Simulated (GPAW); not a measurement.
A computed O K-edge spectrum of one site in a crystal of Hf, O and Sr, with its zero at a photon energy of about 526.4 eV (raw 535.2 eV, less 8.8 eV of added terms; LDA puts this hole about 4 eV below PBE, itself good to a few eV). Method: GPAW, LDA, full core hole (charged cell) in a small cell, dipole transitions, broadening that rises with energy, without spin-orbit coupling.

Energy from the lowest empty level; intensity scaled to a mean of 1 over the first 20 eV:

```tsv
E (eV)	intensity
-2.0	0.00
-1.5	0.00
-1.0	0.00
-0.5	0.00
0.0	0.05
0.5	0.27
1.0	0.81
1.5	1.83
2.0	3.02
2.5	2.05
3.0	1.24
3.5	1.48
4.0	1.33
4.5	1.00
5.0	0.89
5.5	0.98
6.0	1.08
6.5	1.11
7.0	1.11
7.5	1.42
8.0	1.88
8.5	1.96
9.0	1.65
9.5	1.25
10.0	0.95
10.5	0.80
11.0	0.69
11.5	0.57
12.0	0.45
12.5	0.36
13.0	0.32
13.5	0.36
14.0	0.47
14.5	0.64
15.0	0.81
15.5	0.94
16.0	1.00
16.5	0.97
17.0	0.88
17.5	0.76
18.0	0.66
18.5	0.58
19.0	0.53
19.5	0.49
20.0	0.45
20.5	0.42
21.0	0.40
21.5	0.39
22.0	0.40
22.5	0.43
23.0	0.47
23.5	0.52
24.0	0.58
24.5	0.64
25.0	0.70
25.5	0.76
26.0	0.82
26.5	0.89
27.0	0.95
27.5	1.01
28.0	1.05
28.5	1.09
29.0	1.11
29.5	1.13
30.0	1.12
30.5	1.10
31.0	1.06
31.5	1.02
32.0	0.96
```

Which coordination does this site have?

A K edge sees empty p states; the first features are O p mixed into the empty d states of the Hf neighbours, and the broad ones above probably into the cations' higher empty bands. It is atom 3 of SrHfO3 (Pm-3m), with 2 Hf at 2.06 Å (linear, site symmetry 4/mmm). Its main maxima below 24 eV lie at 2.0 eV (3.02), 3.6 eV (1.50), 8.3 eV (1.98) and 16.1 eV (1.00). A near-edge spectrum doesn't fix the structure by itself; it is matched against candidates. The mesh is coarse (0.27 Å⁻¹ between points), so small maxima may be mesh ripples. Lifetime broadening is put in by hand, and intensities beyond about 20 eV depend on it and on the partial waves; weight that the partial waves miss at high energy is lost. The structure is a published determination, not relaxed.

Measured cost of the runs behind these results (GPAW, LDA, SrHfO3, cutoff 500 eV), all on 4 MPI ranks of Arm Neoverse V1, shared host:

| run | atoms | k-mesh | spectrum's k-mesh | empty bands | core hole | wall time |
| --- | --- | --- | --- | --- | --- | --- |
| SCF | 5 | 6×6×6 | – | – | – | 15 s |
| core-level spectrum | 20 | 3×3×3 | 4×4×4 | 188 | FCH | 6.5 min |

[Banner, clock and machine lines of the logs are left out without a mark of their own.]

[Logs are printed without paths, hosts, clocks, repeated set-up lines and the standing remarks that a program may print on its own settings, such as how far it seeks lower states.]

[Hosts, paths, dates, database ids (printed as entryN), source tags and the programs' standing remarks are cut or masked in the printed files.]

[Lists of maxima count a maximum above −3 eV only where it reaches 4 % of the highest in the window and stands out from its surroundings by 2 % of it (1.5 % where it reaches 55 %); shoulders and weaker maxima are passed over, and of the rest the first, up to two pre-edge ones and the few strongest are named.]
